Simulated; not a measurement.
# V_N (+2) in a 72-atom cell of AlN (P6_3mc), part 2 of 2

Wanted: the geometry of V_N at charge +2 in AlN (P6_3mc), and the states that it brings. We take a cell of 72 host atoms with 1 N taken out.

Plane-wave PAW DFT, r2SCAN; relaxation and single points of a defect supercell at fixed charge in a uniform background.

So far: Set-up; Geometry, r2SCAN.

## 3. Levels and charges at this geometry

Level of this step: plane-wave PAW DFT, r2SCAN; single point of a charged defect supercell on the structure relaxed with r2SCAN; PAW set soft_1.

Defect states can disperse in a cell of this size, so the energy is taken again at a 2×2×2 shifted mesh, on the relaxed structure. This run also reports how far each state near the gap is spread, and the spin density at the nuclei.

The sampling is now a 2×2×2 shifted mesh.

File qp2_M1.point/input.yaml:

```yaml
crystal:
  checkpoint: "../qp2_M1.relax.run"
  host: checkpoint
total_charge: 2
basis:
  ecutwfc: 500
  xc_grid: 2
hamiltonian:
  xc: r2scan
  pseudopotentials: { kind: paw, paw: { folder: soft_1 } }
kpoints:
  mp_grid: { grid: [2, 2, 2], shift: [0.5, 0.5, 0.5] }
magnetization:
  spin_polarized: true
  initial_magnetization: 1
  spin_locking: { lock_magnetization: hard }
scf:
  occupations: { method: fermi_dirac, width: 0.01 }
  max_iter: 80
output:
  forces: true
  eigenvalues: true
  charged_corrections:
    epsilon: [4.49, 4.49, 4.72]
    static_epsilon: [8.15, 8.15, 9.65]
    defect_position: [0.555556, 0.444444, 0.440398]
  eigenstates: { localisation: true }
  populations: true
  efg: {}
checkpoint:
  read: "../qp2_M1.relax.run"
  write: "../qp2_M1.point.run"
  compress: false
  write_wavefunctions: false
  write_every: 100000
```

Started as:

```console
$ dft run input.yaml --threads 4 --pin off --max-ram 7536MiB --backend cpu --events-out ev --progress --plain --runs-dir out
```

Numbers of over 12 decimals in the logs are rounded to 6 here.

The program printed:

```text
[...]
crystal.checkpoint: the structure is that of <dir>, a `relax` run, at its step 8: its result, under r2scan at a charge of 2 e; 71 atoms read, 0 with a starting moment; crystal.structure_sha256 for this input is
[...]
Crystal: 71 atoms, lattice volume = 783.115 Å³
Basis set: ecut = 500 eV, 19945 PW (Γ), exchange–correlation on 144×144×150 points (8 copies of the dense FFT grid, shifted against one another)
Bands: 212, of which v1, the nominal top of the filled ones, is band 141 counted from 1 (140 counted from 0)
Symmetry: 1 space group operations
[...]
k-points: 4 of 8 (time reversal used)
[...]
Stability of the state it starts from, as read at its close in the collinear treatment: not read, because the mixer in use, unlike msr1, does not test its closes by its own steps (another_mixer); its run was given moments
Starting moments: Σ|m| = 1 μB on 71 of 71 sites; this step starts from the density that it was given
[...]
SCF iter   9: F=-33051.040501 eV  HF=-33051.040501 eV  |F-HF|=5.36e-9  |Δ(HF+E_count)|=   1.69e-8  Δρ=8.21e-7 (↑8.21e-7 ↓7.94e-7)  dr2=1.84e-8  dr2_τ=1.15e-10  dr2_m=1.25e-10  M=1.000 μB ∫|m|=1.093 μB  ethr=1.81e-11  ⟨swp⟩=3.0  Hψ=3779  notcnv=0
SCF 1 converged in 9 iterations: F = -33051.040501 eV  dr2 = 1.84e-8
[...]
this state was not tested for a lower state beside it, because the mixer in use, unlike msr1, does not test its closes by its own steps (another_mixer; see scf.mixing.algorithm and scf.lower_state_search)
SCF converged after 9 iterations
Magnetization: 1.0000 μB (141.0000 up, 140.0000 down)
Absolute magnetization: 1.0959 μB (∫|ρ↑−ρ↓|, with the PAW one-centre terms)
[...]
Per-site moments (μB) at R_I (Å): [(-9.648832968625299e-5, 0.784162), (-1.5362555804529204e-5, 0.788486), (0.018384, 0.766105), [... 68 left out ...]
Free energy (F): -33051.040501 eV
[...]
Internal energy: -33051.040501 eV  (E = F + TS)
E sigma→0 (E₀):  -33051.040501 eV
Fermi energy:    7.741500 (↑ 8.890171, ↓ 7.274192) eV
[...]
--- Forces (eV/Å), atoms counted from 1 ---
  atom   1  Al     0.02087673    -0.02403074    -0.02879749
  atom   2  Al    -0.03166391     0.02024568    -0.01573215
  [... 23 atoms left out ...]
  atom  26  Al     0.00211173     0.00730618     0.00915333
  [... 1 atom left out ...]
  atom  28  N     -0.02620136     0.05295700    -0.00139300
  [... 3 atoms left out ...]
  atom  32  N     -0.02311179     0.02723668     0.03508539
  atom  33  Al     0.03415278    -0.03066337    -0.03912798
  atom  34  Al    -0.02897755     0.02269014    -0.02282468
  atom  35  N     -0.02970487     0.02528363     0.02839085
  [... 3 atoms left out ...]
  atom  39  N     -0.02823522     0.02419212     0.01424959
  [... 17 atoms left out ...]
  atom  57  Al    -0.00550775    -0.00096911     0.00620734
  [... 1 atom left out ...]
  atom  59  N     -0.04503818     0.00774466     0.00214906
  [... 3 atoms left out ...]
  atom  63  N     -0.03089940     0.01822267     0.03101786
  [... 8 atoms left out ...]
  max |Σ_I F_I| component: 4.26e-3 eV/Å
--- PAW observables at the nuclei: V_zz in 10²¹ V/m², potentials from the cell's mean, atoms counted from 1 ---
  [... 50 lines on atoms farther from the defect left out ...]
  atom  26  Al V_zz =    +7.193570   η = 0.0887   by run symmetry: allowed
            electrostatic potential = -1229.248600 V   contact ρ = 10109.457111 e/Å³   contact ρ_s (e/Å³): all electrons +0.294724, valence +0.285877
  [... 2 lines on atoms farther from the defect left out ...]
  atom  28  N  V_zz =    -0.615518   η = 0.8168   by run symmetry: allowed
[...]
atom  32  N  V_zz =    +0.723485   η = 0.6414   by run symmetry: allowed
[...]
atom  33  Al V_zz =    +8.432650   η = 0.0108   by run symmetry: allowed
[...]
atom  34  Al V_zz =    +7.104295   η = 0.0778   by run symmetry: allowed
[...]
atom  35  N  V_zz =    -0.597157   η = 0.8741   by run symmetry: allowed
[...]
atom  39  N  V_zz =    +0.746191   η = 0.5760   by run symmetry: allowed
[...]
atom  57  Al V_zz =    +7.191570   η = 0.0864   by run symmetry: allowed
[...]
atom  59  N  V_zz =    -0.612041   η = 0.8218   by run symmetry: allowed
[...]
atom  63  N  V_zz =    +0.724710   η = 0.6287   by run symmetry: allowed
[...]
F Makov-Payne    = n/a  (the rows are of the electrons' constant alone; dft place-levels tells what screens the charge)
[...]
--- Band table (eV; the first three rows and the last of 8) ---
[...]
[... further k-points left out ...]
--- Löwdin populations: 71 sites ---
  site symbol       q [e]    m [muB]
     0     Al      1.8557    -0.0017
     1     Al      1.8565    -0.0023
  [... 23 atoms left out ...]
    25     Al      1.9472     0.1786
  [... 1 atom left out ...]
    27      N      6.0373     0.0210
  [... 3 atoms left out ...]
    31      N      6.0269     0.0347
    32     Al      1.8926     0.0709
    33     Al      1.9511     0.1830
    34      N      6.0378     0.0213
  [... 3 atoms left out ...]
    38      N      6.0268     0.0353
  [... 17 atoms left out ...]
    56     Al      1.9473     0.1786
  [... 1 atom left out ...]
    58      N      6.0374     0.0211
  [... 3 atoms left out ...]
    62      N      6.0268     0.0348
  [... 8 atoms left out ...]
  spilling = 0.008353 (of n_electrons = 281.000000)
```

Run time: 3.2 min. Hardware: 4 threads of Arm Neoverse V1, shared host; peak memory 4.6 GiB; 12 min of CPU time.

Under r2SCAN at a 2×2×2 shifted mesh the largest force component on this structure is 0.05 eV/Å.

States next to the filling edge at the first k-point, on the run's own zero (eigenstates.tsv). The participation number counts the atoms that a state is spread over, of 71; bands count from 0.

```
spin  band  energy (eV)  occupation  participation  largest share on  share
down   134        5.780        1.00           35.9                N7   0.05
down   135        5.791        1.00           34.5               N62   0.06
down   136        5.885        1.00           43.2               N38   0.04
down   137        5.981        1.00           35.1               N23   0.07
down   138        6.038        1.00           36.6               N23   0.05
down   139        6.122        1.00           37.5               N50   0.05
down   140        8.572        0.00           10.3              Al34   0.17
down   141       11.238        0.00           11.9              Al57   0.19
down   142       11.408        0.00           14.4              Al33   0.21
down   143       11.476        0.00           11.4              Al34   0.23
down   144       11.963        0.00           49.2              Al34   0.04
  up   135        5.783        1.00           33.6               N62   0.06
  up   136        5.871        1.00           43.3               N38   0.04
  up   137        5.974        1.00           34.6               N23   0.07
  up   138        6.031        1.00           36.4               N23   0.06
  up   139        6.113        1.00           37.0               N50   0.05
  up   140        7.072        1.00           12.0              Al34   0.15
  up   141       10.708        0.00            8.7              Al57   0.22
  up   142       10.928        0.00            8.5              Al34   0.27
  up   143       11.093        0.00           10.6              Al33   0.26
  up   144       11.940        0.00           48.4              Al57   0.04
  up   145       12.208        0.00           62.3              Al57   0.03
```

Under r2SCAN at the first k-point of a 2×2×2 shifted mesh, the highest filled state is spin up, spread over 12 of 71 atoms, and the lowest empty one, 1.50 eV above it, is spin down, spread over 10 of 71 atoms.

Valence electrons by atom (Löwdin), nearest atoms first, with the excess over far atoms of the same element, which can also hold differences between inequivalent host sites (the log counts sites from 0):

```
atom  distance from the centre (Å)  electrons  excess
Al34                          2.14      1.951   0.086
Al26                          2.15      1.947   0.082
Al57                          2.15      1.947   0.082
Al33                          2.36      1.893   0.027
 N39                          3.12      6.027  -0.012
 N32                          3.13      6.027  -0.012
 N63                          3.13      6.027  -0.012
 N35                          3.13      6.038  -0.001
```

The atoms' spheres hold 0.30 of the 1 μB, none over 0.03 μB.

Contact couplings A = (2/3) μ0 ge μB gN μN ρs / (2S h), for each element's most abundant magnetic isotope:

```csv
atom,isotope,distance from the centre (Å),contact spin density (e/Å³),A (MHz)
Al34,27Al,2.14,0.317,54.7
Al26,27Al,2.15,0.295,50.9
Al57,27Al,2.15,0.295,50.9
Al10,27Al,4.85,0.0730,12.6
Al41,27Al,4.85,0.0730,12.6
Al18,27Al,4.86,0.0665,11.5
Al36,27Al,3.15,0.0548,9.5
Al33,27Al,2.36,-0.0351,-6.1
N39,14N,3.12,0.108,5.2
N63,14N,3.13,0.106,5.1
```

From the caveats of place-levels on the r2SCAN run of this state at a 2×2×2 shifted mesh, each cut to its opening words:

- charge +2 (1 μB): it parts from the run at its places by a charge that spreads by about 1.5 Å along one vector (1.4 Å or more is wide), by its potential at epsilon [4.49, 4.49, [...]
- charge +2 (1 μB): its alignment with the host at atomic sites is doubtful: the mean over the far sites moves by -0.0509 eV from their farther parts to their nearer, more than [...]
- charge +2 (1 μB): flagged: stability check not made

## 4. Results

| Property | Result |
| --- | --- |
| charge | +2 |
| total moment | 1.00 μB, locked in the input |
| energy gained in the first finished relaxation of this state as set up | 3.67 eV, from the randomly displaced start |
| largest displacement from the ideal sites | 0.43 Å |
| atoms nearest to the centre | Al 2.14, Al 2.15, Al 2.15, Al 2.36, N 3.12, N 3.13, N 3.13, N 3.13, N 3.14, N 3.14, Al 3.15, N 3.15, N 3.15, N 3.15 Å |
| correction by place-levels, image charge and alignment (r2SCAN) | 0.72 eV |
| highest filled state at the first k-point | spin up, spread over 12 of 71 atoms |
| lowest empty state at the first k-point | 1.50 eV above it, spin down, spread over 10 of 71 atoms |
| largest contact hyperfine coupling | 55 MHz (27Al, Al34) |

In words: At charge +2 the cell relaxes by 3.67 eV from its start (a figure that depends in part on that start) in its first finished relaxation; after the last one (r2SCAN) atoms stand up to 0.43 Å from the ideal sites; at the first k-point the highest filled state is spread over 12 of 71 atoms and the lowest empty one lies 1.50 eV above it. place-levels (r2SCAN) holds charge +2 at 1 μB, and puts (+3/+2) at 0.21 eV and (+2/+1) at 0.58 eV above the valence top, with a gap of 4.48 eV. The energy fell by 3.671 eV from the randomly displaced start; against the sites as typed, Al33 ends farthest off, by 0.43 Å, once the mean shift is taken out. Against a neutral run at the same places, place-levels reads the difference in charge as wide (1.50 Å where it is widest against the cell, wide from 1.42 Å); the carrier so read can be that of either run. What this leaves open: r2SCAN makes the gap too small and tends to spread out bound carriers.

[Logs are printed without paths, hosts, clocks, repeated set-up lines and the standing remarks that a program may print on its own settings, such as how far it seeks lower states.]

[Hosts, paths, dates, database ids (printed as entryN), source tags and the programs' standing remarks are cut or masked in the printed files.]

[A defect's name tells the site on which it was built; relaxed atoms can leave that site.]

[For some hosts the program warned that the k-mesh of the response run may be too coarse for force constants and the static dielectric constant; such warnings are not shown here.]
